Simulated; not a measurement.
**FeNi3: which magnetic order is lowest**

Does FeNi3 prefer parallel or opposed moments?

Calculated with an electronic-structure code; PBEsol; plane-wave spin-polarised DFT, collinear, default PAW files, self-consistent single point.

In doubt: warnings of the run leave room for a lower electronic state (steps 4, 5, 6, 7), so energies may not be the lowest and differences between runs may mislead.

## (1) Starting point

Symmetry: I4/mmm, No. 139, tetragonal system. Conventional cell: a = 3.534 Å, b = 3.534 Å, c = 7.079 Å, α = 90.00°, β = 90.00°, γ = 90.00°. Nearest to Fe lie 12 Ni at 2.50 Å. Nearest to Ni lie 4 Fe at 2.50 Å and 8 Ni at 2.50 Å. Nearest to Ni lie 8 Ni at 2.50 Å and 4 Fe at 2.50 Å. Farther neighbours are not listed.

Coordinates:

```cif
data_structure
_symmetry_space_group_name_H-M 'P 1'
_symmetry_Int_Tables_number 1
_cell_length_a 4.3328
_cell_length_b 4.3328
_cell_length_c 4.3328
_cell_angle_alpha 131.865
_cell_angle_beta 131.865
_cell_angle_gamma 70.443
_cell_volume 44.21
loop_
_atom_site_label
_atom_site_type_symbol
_atom_site_fract_x
_atom_site_fract_y
_atom_site_fract_z
_atom_site_occupancy
Fe1 Fe 0.00000 0.00000 0.00000 1
Ni2 Ni 0.50000 0.50000 0.00000 1
Ni3 Ni 0.75000 0.25000 0.50000 1
Ni4 Ni 0.25000 0.75000 0.50000 1
```

## (2) Order 1, typed as ferro ++++

A self-consistent run from these starting moments shows which magnetic state they lead to.

All moments start parallel, the simplest order.

Contents of input.yaml:

```yaml
crystal:
  lattice:
    - [-1.766979, 1.766979, 3.539592]
    - [1.766979, -1.766979, 3.539592]
    - [1.766979, 1.766979, -3.539592]
  atoms:
    - { symbol: Fe, position: [0.0, 0.0, 0.0], spin: 2.8 }
    - { symbol: Ni, position: [0.5, 0.5, 0.0], spin: 1.0 }
    - { symbol: Ni, position: [0.75, 0.25, 0.5], spin: 1.0 }
    - { symbol: Ni, position: [0.25, 0.75, 0.5], spin: 1.0 }
magnetization:
  spin_polarized: true
kpoints:
  mp_grid: { grid: [14, 14, 14] }
hamiltonian:
  xc: pbesol
scf:
  occupations: { method: fermi_dirac, width: 0.1 }
checkpoint:
  write: ground.run
  compress: false
  write_wavefunctions: false
  write_every: 100000
```

Command:

```bash
dft run input.yaml --threads 4 --pin off --max-ram 8192MiB --backend cpu --events-out ev --progress --plain --runs-dir out
```

Numbers of over 12 decimals in the logs are rounded to 6 here.

Output:

```text
Engine: dft, x86_64-unknown-linux-gnu
Pseudopotentials: kind: paw
Pseudopotential: Fe, paw, valence charge 16, recommended cutoff 420 eV (normal), Fe.paw
Pseudopotential: Ni, paw, valence charge 18, recommended cutoff 420 eV (normal), Ni.paw
Functional definition: PBEsol
  exchange = pbesol_x
  correlation = pbesol_c
Crystal: 4 atoms, lattice volume = 44.205 Å³
Basis set: ecut = 420 eV, 819 PW (Γ)
Bands: 46, of which v1, the nominal top of the filled ones, is band 35 counted from 1 (34 counted from 0)
Symmetry: 16 space group operations
Space group: I4/mmm (ITA 139), of the structure as read, at distance tolerance 3.5e-5 Å
Magnetic group: BNS 139.531 (UNI 1191), of the structure as read, at distance tolerance 3.5e-5 Å
k-points: 244 of 2744
Non-local potential: Fe, projectors of the file, l = 0: 3, l = 1: 2, l = 2: 3, l = 3: 1
Non-local potential: Ni, projectors of the file, l = 0: 3, l = 1: 2, l = 2: 3, l = 3: 1
PAW form: soft (Blöchl's): semilocal exchange-correlation on the pseudo side does not see the compensation charge
PAW frozen core: Fe, regenerated for the run's functional, and the local potential with it (the file was generated under x = pbe(κ = 0.804, μ = 0.219515), c = pbe(β = 0.066725))
PAW frozen core: Ni, regenerated for the run's functional, and the local potential with it (the file was generated under x = pbe(κ = 0.804, μ = 0.219515), c = pbe(β = 0.066725))
PAW one-centre angular grid: Fe, 590 points (default); XC on 64 Gauss nodes
PAW one-centre angular grid: Ni, 590 points (default); XC on 64 Gauss nodes
Initial density: superposition of atomic densities (chi_scale 0.1, normalization cell)
Starting moments: Σ|m| = 5.8 μB on 4 of 4 sites
Initial wavefunctions: pseudopotential atomic-orbital guess
Functional: x = pbesol(κ = 0.804, μ = 0.123457), c = pbesol(β = 0.046)
SCF iter   1: F=—  HF=-21862.251557 eV  |F-HF|=—  |Δ(HF+E_count)|=         —  Δρ=7.04e-2 (↑5.16e-2 ↓7.04e-2)  dr2=3.87e0  dr2_m=1.09e-1  M=5.154 μB ∫|m|=5.391 μB  β_m=0.30  ethr=3.10e-3  ⟨swp⟩=5.0  Hψ=69904  notcnv=0  defer=478
Mixer restart at iter 1: flushing history
preconditioner: auto → Kerker (q_TF=auto, 2.946 Å⁻¹)  [metal: Δε(μ)=0.004 eV  Ē_g=8.906 eV  σ=0.100 eV  W_gap=0.01  n_scr=14 (ndim 8)  ℏωp=34.4 eV  f_vac=0.000  D(μ)=4.37/eV (n_scr^D=60)]
spin=Collinear: Kerker preconditioning applied to the charge; magnetization (m = ρ↑ − ρ↓) channel mixes plain (no charge-response kernel on spin).
SCF iter   2: F=—  HF=-21861.080921 eV  |F-HF|=—  |Δ(HF+E_count)|=    1.17e0  Δρ=4.09e-2 (↑1.26e-2 ↓4.09e-2)  dr2=4.49e-1  dr2_m=2.30e-1  M=5.030 μB ∫|m|=5.318 μB  β_m=0.32  ethr=3.10e-3  ⟨swp⟩=2.3  Hψ=37272  notcnv=0  defer=1064
SCF iter   3: F=—  HF=-21862.161101 eV  |F-HF|=—  |Δ(HF+E_count)|=    1.08e0  Δρ=3.05e-2 (↑1.49e-2 ↓3.05e-2)  dr2=1.66e-1  dr2_m=1.74e-1  M=4.936 μB ∫|m|=5.266 μB  β_m=0.43  ethr=6.42e-4  ⟨swp⟩=2.4  Hψ=30065  notcnv=0  defer=1077
SCF iter   4: F=—  HF=-21863.435796 eV  |F-HF|=—  |Δ(HF+E_count)|=    1.27e0  Δρ=3.22e-2 (↑8.26e-3 ↓3.22e-2)  dr2=4.06e-1  dr2_m=9.28e-2  M=4.751 μB ∫|m|=5.134 μB  β_m=0.63  ethr=2.38e-4  ⟨swp⟩=2.3  Hψ=37484  notcnv=0  defer=1096
SCF iter   5: F=—  HF=-21864.063613 eV  |F-HF|=—  |Δ(HF+E_count)|=   6.28e-1  Δρ=1.24e-2 (↑8.19e-3 ↓1.24e-2)  dr2=1.17e-1  dr2_m=6.39e-3  M=4.602 μB ∫|m|=5.043 μB  β_m=0.67  ethr=2.38e-4  ⟨swp⟩=2.3  Hψ=39814  notcnv=0  defer=1117
SCF iter   6: F=—  HF=-21864.046938 eV  |F-HF|=—  |Δ(HF+E_count)|=   1.67e-2  Δρ=2.02e-3 (↑1.61e-3 ↓2.02e-3)  dr2=4.01e-3  dr2_m=3.40e-4  M=4.609 μB ∫|m|=5.045 μB  β_m=0.83  ethr=1.67e-4  ⟨swp⟩=2.1  Hψ=33725  notcnv=0  defer=1194
SCF iter   7: F=—  HF=-21864.055371 eV  |F-HF|=—  |Δ(HF+E_count)|=   8.43e-3  Δρ=1.99e-3 (↑8.79e-4 ↓1.99e-3)  dr2=2.34e-3  dr2_m=2.43e-4  M=4.597 μB ∫|m|=5.042 μB  β_m=0.68  ethr=5.73e-6  ⟨swp⟩=2.0  Hψ=32595  notcnv=0  defer=1201
SCF iter   8: F=—  HF=-21864.054952 eV  |F-HF|=—  |Δ(HF+E_count)|=   4.19e-4  Δρ=8.77e-4 (↑4.52e-4 ↓8.77e-4)  dr2=5.61e-4  dr2_m=4.24e-5  M=4.597 μB ∫|m|=5.042 μB  β_m=0.62  ethr=3.34e-6  ⟨swp⟩=2.0  Hψ=29712  notcnv=0  defer=1202
SCF iter   9: F=—  HF=-21864.054765 eV  |F-HF|=—  |Δ(HF+E_count)|=   1.87e-4  Δρ=7.12e-4 (↑3.62e-4 ↓7.12e-4)  dr2=2.81e-4  dr2_m=2.34e-5  M=4.598 μB ∫|m|=5.042 μB  β_m=0.81  ethr=8.02e-7  ⟨swp⟩=2.3  Hψ=31601  notcnv=0  defer=1201
SCF iter  10: F=—  HF=-21864.055253 eV  |F-HF|=—  |Δ(HF+E_count)|=   4.88e-4  Δρ=1.99e-4 (↑9.55e-5 ↓1.99e-4)  dr2=1.66e-5  dr2_m=3.25e-6  M=4.592 μB ∫|m|=5.039 μB  β_m=0.90  ethr=4.02e-7  ⟨swp⟩=2.0  Hψ=32688  notcnv=0  defer=1205
SCF iter  11: F=—  HF=-21864.055261 eV  |F-HF|=—  |Δ(HF+E_count)|=   8.47e-6  Δρ=9.53e-5 (↑4.47e-5 ↓9.53e-5)  dr2=7.49e-6  dr2_m=3.37e-7  M=4.592 μB ∫|m|=5.039 μB  β_m=0.95  ethr=2.37e-8  ⟨swp⟩=1.6  Hψ=28595  notcnv=0  defer=1205
SCF iter  12: F=—  HF=-21864.055263 eV  |F-HF|=—  |Δ(HF+E_count)|=   1.48e-6  Δρ=6.75e-5 (↑3.31e-5 ↓6.75e-5)  dr2=2.39e-6  dr2_m=1.69e-7  M=4.593 μB ∫|m|=5.039 μB  β_m=0.98  ethr=1.07e-8  ⟨swp⟩=2.2  Hψ=34257  notcnv=0  defer=1205
SCF iter  13: F=—  HF=-21864.055263 eV  |F-HF|=—  |Δ(HF+E_count)|=   3.67e-7  Δρ=2.14e-5 (↑1.51e-5 ↓2.14e-5)  dr2=3.65e-7  dr2_m=6.19e-9  M=4.593 μB ∫|m|=5.039 μB  β_m=0.85  ethr=3.41e-9  ⟨swp⟩=2.0  Hψ=31550  notcnv=0  defer=1205
SCF iter  14: F=—  HF=-21864.055263 eV  |F-HF|=—  |Δ(HF+E_count)|=   7.60e-8  Δρ=4.84e-6 (↑2.54e-6 ↓4.84e-6)  dr2=1.77e-8  dr2_m=1.09e-9  M=4.593 μB ∫|m|=5.039 μB  β_m=0.90  ethr=5.22e-10  ⟨swp⟩=2.0  Hψ=29587  notcnv=0  defer=1205
SCF iter  15: F=-21864.055263 eV  HF=-21864.055263 eV  |F-HF|=1.12e-8  |Δ(HF+E_count)|=  4.47e-10  Δρ=3.68e-6 (↑1.75e-6 ↓3.68e-6)  dr2=1.04e-8  dr2_m=4.07e-10  M=4.593 μB ∫|m|=5.039 μB  ethr=2.53e-11  ⟨swp⟩=1.9  Hψ=61094  notcnv=0
SCF 1 converged in 15 iterations: F = -21864.055263 eV  dr2 = 1.04e-8
  greatest PAW one-centre occupation: 1.002 electrons in one spin orbital (limit 2), on the Fe atom at site 0 (counted from 0), in its partial waves of l = 1
SCF converged after 15 iterations
Magnetization: 4.5926 μB (37.2963 up, 32.7037 down)
Absolute magnetization: 5.0417 μB (∫|ρ↑−ρ↓|, with the PAW one-centre terms)
Spin contamination: 0.1205 ħ² per cell (⟨S²⟩ above its minimum at these occupations)
Per-site moments (μB) at R_I (Å): [(2.804855, 1.030790), (0.627953, 1.030790), (0.647786, 1.030790), (0.647786, 1.030790)]
Free energy (F): -21864.055263 eV
Harris-Foulkes:  -21864.055263 eV  (|F-HF|=1.12e-8)
Internal energy: -21863.923481 eV  (E = F + TS)
E sigma→0 (E₀):  -21863.989372 eV
Entropy (-TS):   -0.131782 eV (-32.946 meV/atom)
Fermi energy:    18.126738 eV
--- Per-component energies (eV) ---
  E_band       = -1076.488752
  E_kinetic    = 1195.733562
  E_local      = -12443.856884  (includes V_loc(G=0)·N_el)
  E_nonlocal   = 2129.603915
  E_hartree    = 5193.374740
  E_xc         = -370.077742
  E_vxc        = -478.777797  (∫ρ·V_xc dr)
  E_paw        = -6118.984867  (= ΣΔE_a)
  E_vpaw       = -1865.943724  (= ΣTr[D̂ρ^β])
  E_aug_tail   = 0.002038  (compensation charges beyond the density's cutoff)
  E_ewald      = -11450.489312
  E_core_change = 0.771068  (= ΣΔE_core)
  E_smearing   = -0.131782  (= −TS)
  E_closure    = -0.000000  (closes the sum)
  Σ components = -21864.055263   (vs F -21864.055263, Δ=0.00e0)
```

The job ended after 27 s (4 threads of Intel Xeon at 2.70GHz, shared host; peak memory 1 GiB).

In the SCF lines HF is the Harris–Foulkes energy and dr2 the Hartree energy of the density residual, in eV; the loop may stop once dr2 is under the threshold and the program's other checks hold. Hψ counts applications of the Hamiltonian.

Site moment by atom:

```csv
atom,site moment (μB)
Fe1,2.80
Ni2,0.63
Ni3,0.65
Ni4,0.65
```

The run ends ferromagnetic, with moments up to 2.80 μB.

## (3) Start 2: ferri +−−−

Now an order with opposed moments, at the same cutoff and smearing.

input.yaml, the sections that differ from step 2:

```yaml
crystal:
  lattice:
    - [-1.766979, 1.766979, 3.539592]
    - [1.766979, -1.766979, 3.539592]
    - [1.766979, 1.766979, -3.539592]
  atoms:
    - { symbol: Fe, position: [0.0, 0.0, 0.0], spin: 2.8 }
    - { symbol: Ni, position: [0.5, 0.5, 0.0], spin: -1.0 }
    - { symbol: Ni, position: [0.75, 0.25, 0.5], spin: -1.0 }
    - { symbol: Ni, position: [0.25, 0.75, 0.5], spin: -1.0 }
# magnetization, kpoints, hamiltonian, scf, checkpoint: as in step 2
```

Output:

```text
[...]
Crystal: 4 atoms, lattice volume = 44.205 Å³
Basis set: ecut = 420 eV, 819 PW (Γ)
Bands: 46, of which v1, the nominal top of the filled ones, is band 35 counted from 1 (34 counted from 0)
[... 1 set-up line as in the run before ...]
[...]
k-points: 244 of 2744
[...]
Starting moments: Σ|m| = 5.8 μB on 4 of 4 sites
[...]
SCF iter   1: F=—  HF=-21863.058940 eV  |F-HF|=—  |Δ(HF+E_count)|=         —  Δρ=2.24e-1 (↑1.33e-1 ↓2.24e-1)  dr2=3.93e0  dr2_m=1.22e1  M=3.659 μB ∫|m|=3.792 μB  β_m=0.30  ethr=3.10e-3  ⟨swp⟩=4.9  Hψ=70151  notcnv=0  defer=641
[...]
SCF iter  15: F=-21864.055263 eV  HF=-21864.055263 eV  |F-HF|=2.62e-8  |Δ(HF+E_count)|=   2.39e-9  Δρ=6.16e-6 (↑2.12e-6 ↓6.16e-6)  dr2=2.54e-8  dr2_m=2.18e-9  M=4.593 μB ∫|m|=5.039 μB  ethr=6.03e-11  ⟨swp⟩=1.5  Hψ=54114  notcnv=0
SCF 1 converged in 15 iterations: F = -21864.055263 eV  dr2 = 2.54e-8
[...]
SCF converged after 15 iterations
Magnetization: 4.5926 μB (37.2963 up, 32.7037 down)
Absolute magnetization: 5.0417 μB (∫|ρ↑−ρ↓|, with the PAW one-centre terms)
[...]
Per-site moments (μB) at R_I (Å): [(2.804840, 1.030790), (0.627986, 1.030790), (0.647780, 1.030790), (0.647780, 1.030790)]
Free energy (F): -21864.055263 eV
[...]
Internal energy: -21863.923479 eV  (E = F + TS)
E sigma→0 (E₀):  -21863.989371 eV
Entropy (-TS):   -0.131784 eV (-32.946 meV/atom)
Fermi energy:    18.126745 eV
[...]
```

Run time: 30 s. Hardware: 4 threads; peak memory 1 GiB.

Site moment by atom:

```csv
atom,site moment (μB)
Fe1,2.80
Ni2,0.63
Ni3,0.65
Ni4,0.65
```

The run ends ferromagnetic, with moments up to 2.80 μB; some typed moments turned over.

## (4) Order 3, typed as antiferro q=(0,1/2,0) +−+−+−+−

Wavevectors q are in fractions of the reciprocal vectors of the first cell as typed.

The cell is doubled to 8 atoms to hold this order.

input.yaml, the sections that differ from step 3:

```yaml
crystal:
  lattice:
    - [-1.766979, 1.766979, 3.539592]
    - [3.533958, -3.533958, 7.079184]
    - [1.766979, 1.766979, -3.539592]
  atoms:
    - { symbol: Fe, position: [0.0, 0.0, 0.0], spin: 2.8 }
    - { symbol: Fe, position: [0.0, 0.5, 0.0], spin: -2.8 }
    - { symbol: Ni, position: [0.5, 0.25, 0.0], spin: 1.0 }
    - { symbol: Ni, position: [0.5, 0.75, 0.0], spin: -1.0 }
    - { symbol: Ni, position: [0.75, 0.125, 0.5], spin: 1.0 }
    - { symbol: Ni, position: [0.75, 0.625, 0.5], spin: -1.0 }
    - { symbol: Ni, position: [0.25, 0.375, 0.5], spin: 1.0 }
    - { symbol: Ni, position: [0.25, 0.875, 0.5], spin: -1.0 }
kpoints:
  mp_grid: { grid: [14, 7, 14] }
# magnetization, hamiltonian, scf, checkpoint: as in step 3
```

Output:

```text
[...]
Crystal: 8 atoms, lattice volume = 88.411 Å³
Basis set: ecut = 420 eV, 1691 PW (Γ)
Bands: 91, of which v1, the nominal top of the filled ones, is band 70 counted from 1 (69 counted from 0)
Symmetry: 2 space group operations
[...]
k-points: 372 of 1372 (time reversal used)
[...]
Starting moments: Σ|m| = 11.6 μB on 8 of 8 sites
[...]
Per-site moments (μB) at R_I (Å): [(2.763964, 1.030790), (-2.763964, 1.030790), (-6.901515232966284e-7, 1.030790), (6.901515232873039e-7, 1.030790), (0.137872, 1.030790), (-0.137872, 1.030790), (-0.137875, 1.030790), (0.137875, 1.030790)]
Free energy (F): -43727.706846 eV
[...]
Internal energy: -43727.352311 eV  (E = F + TS)
E sigma→0 (E₀):  -43727.529578 eV
Entropy (-TS):   -0.354535 eV (-44.317 meV/atom)
Fermi energy:    18.064160 eV
[...]
[key lines of the parts left out:]
SCF converged after 17 iterations
Magnetization: 0.0000 μB (70.0000 up, 70.0000 down)
```

It took 3.3 min on 4 threads; peak memory 3.7 GiB; 12 min of CPU time.

Site moment by atom:

```csv
atom,site moment (μB)
Fe1,2.76
Fe2,-2.76
Ni3,0.00
Ni4,0.00
Ni5,0.14
Ni6,-0.14
Ni7,-0.14
Ni8,0.14
```

The run ends antiferromagnetic, with moments up to 2.76 μB; some typed moments fell under 0.15 μB, 50.5 meV an atom above the first run in free energy.

## (5) Start 4: antiferro q=(0,1/2,0) +−+−+−−+

A self-consistent run from these starting moments shows which magnetic state they lead to.

This order needs a doubled cell of 8 atoms.

input.yaml, as its differences from that of step 4:

```diff
@@ -12,4 +12,4 @@
     - { symbol: Ni, position: [0.75, 0.625, 0.5], spin: -1.0 }
-    - { symbol: Ni, position: [0.25, 0.375, 0.5], spin: 1.0 }
-    - { symbol: Ni, position: [0.25, 0.875, 0.5], spin: -1.0 }
+    - { symbol: Ni, position: [0.25, 0.375, 0.5], spin: -1.0 }
+    - { symbol: Ni, position: [0.25, 0.875, 0.5], spin: 1.0 }
 magnetization:
```

Output:

```text
[...]
Crystal: 8 atoms, lattice volume = 88.411 Å³
Basis set: ecut = 420 eV, 1691 PW (Γ)
Bands: 91, of which v1, the nominal top of the filled ones, is band 70 counted from 1 (69 counted from 0)
[... 1 set-up line as in the run before ...]
[...]
k-points: 372 of 1372 (time reversal used)
[...]
Starting moments: Σ|m| = 11.6 μB on 8 of 8 sites
[...]
Per-site moments (μB) at R_I (Å): [(2.763954, 1.030790), (-2.763954, 1.030790), (-1.1818873780676915e-6, 1.030790), (1.1818873780583659e-6, 1.030790), (0.137871, 1.030790), (-0.137871, 1.030790), (-0.137872, 1.030790), (0.137872, 1.030790)]
Free energy (F): -43727.706846 eV
[...]
Internal energy: -43727.352306 eV  (E = F + TS)
E sigma→0 (E₀):  -43727.529576 eV
Entropy (-TS):   -0.354540 eV (-44.318 meV/atom)
Fermi energy:    18.064167 eV
[...]
[key lines of the parts left out:]
SCF converged after 17 iterations
Magnetization: 0.0000 μB (70.0000 up, 70.0000 down)
```

The job ended after 3.3 min (4 threads; peak memory 3.7 GiB).

The run ends antiferromagnetic, with moments up to 2.76 μB; some typed moments fell under 0.15 μB, 50.5 meV an atom above the first run in free energy.

## (6) Start 5: antiferro q=(1/2,1/2,1/2) +−+−+−+−

This order needs a doubled cell of 8 atoms.

This run holds the same structure in another cell (a 4.333 → 8.666 Å, b 8.666 → 7.079 Å, c 4.333 → 3.534 Å, α 131.9 → 90.0°, β 131.9 → 65.9°, γ 70.4 → 35.2°).

input.yaml, the sections that differ from step 5:

```yaml
crystal:
  lattice:
    - [-3.533958, 3.533958, 7.079184]
    - [0.0, 0.0, 7.079184]
    - [0.0, 3.533958, 0.0]
  atoms:
    - { symbol: Fe, position: [0.0, 0.0, 0.0], spin: 2.8 }
    - { symbol: Fe, position: [0.5, 0.0, 0.0], spin: -2.8 }
    - { symbol: Ni, position: [0.0, 0.5, 0.0], spin: 1.0 }
    - { symbol: Ni, position: [0.5, 0.5, 0.0], spin: -1.0 }
    - { symbol: Ni, position: [0.0, 0.25, 0.5], spin: 1.0 }
    - { symbol: Ni, position: [0.5, 0.25, 0.5], spin: -1.0 }
    - { symbol: Ni, position: [0.5, 0.75, 0.5], spin: 1.0 }
    - { symbol: Ni, position: [0.0, 0.75, 0.5], spin: -1.0 }
kpoints:
  mp_grid: { grid: [7, 14, 14] }
# magnetization, hamiltonian, scf, checkpoint: as in step 5
```

Output:

```text
[...]
Per-site moments (μB) at R_I (Å): [(-2.804863, 1.030790), (-2.804864, 1.030790), (-0.627971, 1.030790), (-0.627952, 1.030790), (-0.647786, 1.030790), (-0.647770, 1.030790), (-0.647786, 1.030790), (-0.647770, 1.030790)]
Free energy (F): -43728.110523 eV
[...]
Internal energy: -43727.846959 eV  (E = F + TS)
E sigma→0 (E₀):  -43727.978741 eV
Entropy (-TS):   -0.263564 eV (-32.945 meV/atom)
Fermi energy:    18.126735 eV
[...]
[key lines of the parts left out:]
SCF converged after 17 iterations
Magnetization: -9.1853 μB (65.4074 up, 74.5926 down)
```

Run time: 3.1 min. Hardware: 4 threads; peak memory 1.9 GiB.

The run ends ferromagnetic, with moments up to 2.80 μB; some typed moments turned over.

## (7) Order 6, typed as antiferro q=(1/2,1/2,1/2) +−+−+−−+

This order needs a doubled cell of 8 atoms.

input.yaml, as its differences from that of step 6:

```diff
@@ -12,4 +12,4 @@
     - { symbol: Ni, position: [0.5, 0.25, 0.5], spin: -1.0 }
-    - { symbol: Ni, position: [0.5, 0.75, 0.5], spin: 1.0 }
-    - { symbol: Ni, position: [0.0, 0.75, 0.5], spin: -1.0 }
+    - { symbol: Ni, position: [0.5, 0.75, 0.5], spin: -1.0 }
+    - { symbol: Ni, position: [0.0, 0.75, 0.5], spin: 1.0 }
 magnetization:
```

Output:

```text
[...]
Crystal: 8 atoms, lattice volume = 88.411 Å³
Basis set: ecut = 420 eV, 1699 PW (Γ), FFT grids on a1−a2−a3, a2, a3
Bands: 91, of which v1, the nominal top of the filled ones, is band 70 counted from 1 (69 counted from 0)
Symmetry: 8 space group operations
[...]
k-points: 256 of 1372
[...]
Starting moments: Σ|m| = 11.6 μB on 8 of 8 sites
[...]
Per-site moments (μB) at R_I (Å): [(-2.804875, 1.030790), (-2.804890, 1.030790), (-0.627969, 1.030790), (-0.627972, 1.030790), (-0.647759, 1.030790), (-0.647768, 1.030790), (-0.647768, 1.030790), (-0.647759, 1.030790)]
Free energy (F): -43728.110523 eV
[...]
Internal energy: -43727.846961 eV  (E = F + TS)
E sigma→0 (E₀):  -43727.978742 eV
Entropy (-TS):   -0.263562 eV (-32.945 meV/atom)
Fermi energy:    18.126729 eV
[...]
[key lines of the parts left out:]
SCF converged after 16 iterations
Magnetization: -9.1853 μB (65.4074 up, 74.5926 down)
```

The job ended after 3.8 min (4 threads; peak memory 3 GiB; 14 min of CPU time).

The run ends ferromagnetic, with moments up to 2.80 μB; some typed moments turned over.

## (8) Energies of the orders

Lowest of the starts tried; no proof of the ground state; «order kept» is no where a typed moment turned over or fell under 0.15 μB. Ranking, by row:

```csv
typed order,final state,order kept,energy over the lowest (meV an atom),energy (meV a magnetic atom),largest moment (μB),net moment (μB a cell),atoms
ferro ++++,ferromagnetic,yes,0,0,2.805,4.593,4
ferri +---,ferromagnetic,no,0,0,2.805,4.593,4
"antiferro q=(1/2,1/2,1/2) +-+-+-+-",ferromagnetic,no,0,0,2.805,-9.185,8
"antiferro q=(1/2,1/2,1/2) +-+-+--+",ferromagnetic,no,0,0,2.805,-9.185,8
"antiferro q=(0,1/2,0) +-+-+--+",antiferromagnetic,no,50.46,50.46,2.764,0,8
"antiferro q=(0,1/2,0) +-+-+-+-",antiferromagnetic,no,50.46,50.46,2.764,0,8
```

## (9) What came out

```json
{
 "lowest state found": "ferromagnetic (typed ferro ++++)",
 "largest site moment in that state": "2.80 μB",
 "net moment a cell in that state": "4.59 μB",
 "next state": "antiferromagnetic, 50.5 meV a magnetic atom higher"
}
```

Of the runs that finished, the ferromagnetic state from the start «ferro ++++» lies lowest, with moments up to 2.80 μB, 50 meV a magnetic atom below the next, an antiferromagnetic state. 5 of 6 starts lost or turned typed moments, so their energies belong to the state reached, not the one typed.

**Limits.** Only free energies at a smearing of 0.1 eV are compared; with states at the Fermi level the differences shift at zero width. Only 2 distinct collinear end states were compared; further patterns, canted and longer-period orders are not in the ranking. The cell is a computed entry of a database, at its computed volume; whether it is the phase that this substance takes at low temperature was not checked, so the results belong to this structure alone.

[Logs and program files are shortened in this print: banners, set-up blocks, solver, clock and traceback lines can be left out without a mark of their own.]

[Logs are printed without paths, hosts, clocks, repeated set-up lines and the standing remarks that a program may print on its own settings, such as how far it seeks lower states.]

[Hosts, paths, dates, database ids (printed as entryN), source tags and the programs' standing remarks are cut or masked in the printed files.]

[Where a cell is said to come from a database of computed structures, the database is the Materials Project.]
